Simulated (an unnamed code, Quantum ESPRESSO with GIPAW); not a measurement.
# From a shielding tensor to span, skew and asymmetry: 17O in HfO2

A GIPAW calculation (PBEsol, plane-wave PAW, Quantum ESPRESSO with GIPAW in a patched development version; no macroscopic shape term) gives this shielding tensor, in ppm and Cartesian axes, for one O site of HfO2 (atom 3; bound to Hf3; site symmetry m2m):

```
   -116.20     -110.07        0.00
   -110.07     -116.20        0.00
      0.00        0.00     -104.11
```

The cell is the P4_2/mnm form of a database entry, atoms relaxed, static and at 0 K, with no spin-orbit coupling beside its heavy atoms.

**Task.** Find the isotropic shielding, the principal values, span and skew, and the reduced anisotropy and asymmetry.

1. The isotropic value is a third of the trace: (-116.20 − 116.20 − 104.11) / 3 = -112.2 ppm.

2. Line positions depend to first order on the symmetric part alone, (σ + σᵀ)/2, which here differs from the tensor by rounding at most. Less the isotropic value it is

```
     -4.03     -110.07        0.00
   -110.07       -4.03        0.00
      0.00        0.00        8.06
```

3. For this traceless matrix D, let p = tr(D²)/6 = 4055 and q = det(D)/2 = -48760. With φ = arccos(q / p^(3/2)) / 3 = 33.63°, the eigenvalues are 2√p cos(φ + 120°·m): 106.0, 8.1 and -114.1. So σ11 = -226.3, σ22 = -104.1 and σ33 = -6.1 ppm.

4. Span Ω = σ33 − σ11 = 220.1 ppm. Skew κ = 3(σ_iso − σ22)/Ω = -0.11.

5. In the Haeberlen order, zz is the value farthest from σ_iso (-226.3), yy the nearest (-104.1). The reduced anisotropy is σ_zz − σ_iso = -114.1 ppm and η = (σ_yy − σ_xx)/(σ_zz − σ_iso) = 0.86.

6. From the shielding alone, a static powder pattern of a rigid site is 220.1 ppm wide, with its peak 98.0 ppm from the most shielded edge; the quadrupolar coupling of this nucleus reshapes it and can swamp it.

Measured cost of this study's runs, whether or not they are used above (PBEsol, HfO2, 6 atoms, k-mesh 4×4×6, cutoff 55 Ry), all on 4 MPI ranks of Arm Neoverse V2, shared host:

| program | run | wall time |
| --- | --- | --- |
| Quantum ESPRESSO's pw.x | SCF | 33 s |
| Quantum ESPRESSO's gipaw.x | NMR shieldings | 2 min |

Each time is that of one step. Some steps read the files of earlier runs, which need not all be listed here.

[Banner, clock, file and message-heading lines were taken out of the pw.x and gipaw.x logs.]

[Logs are printed without paths, hosts, clocks, repeated set-up lines and the standing remarks that a program may print on its own settings, such as how far it seeks lower states.]

[Hosts, paths, dates, database ids (printed as entryN), source tags and the programs' standing remarks are cut or masked in the printed files.]

[This study's Quantum ESPRESSO runs used a patched development version (8.0dev).]
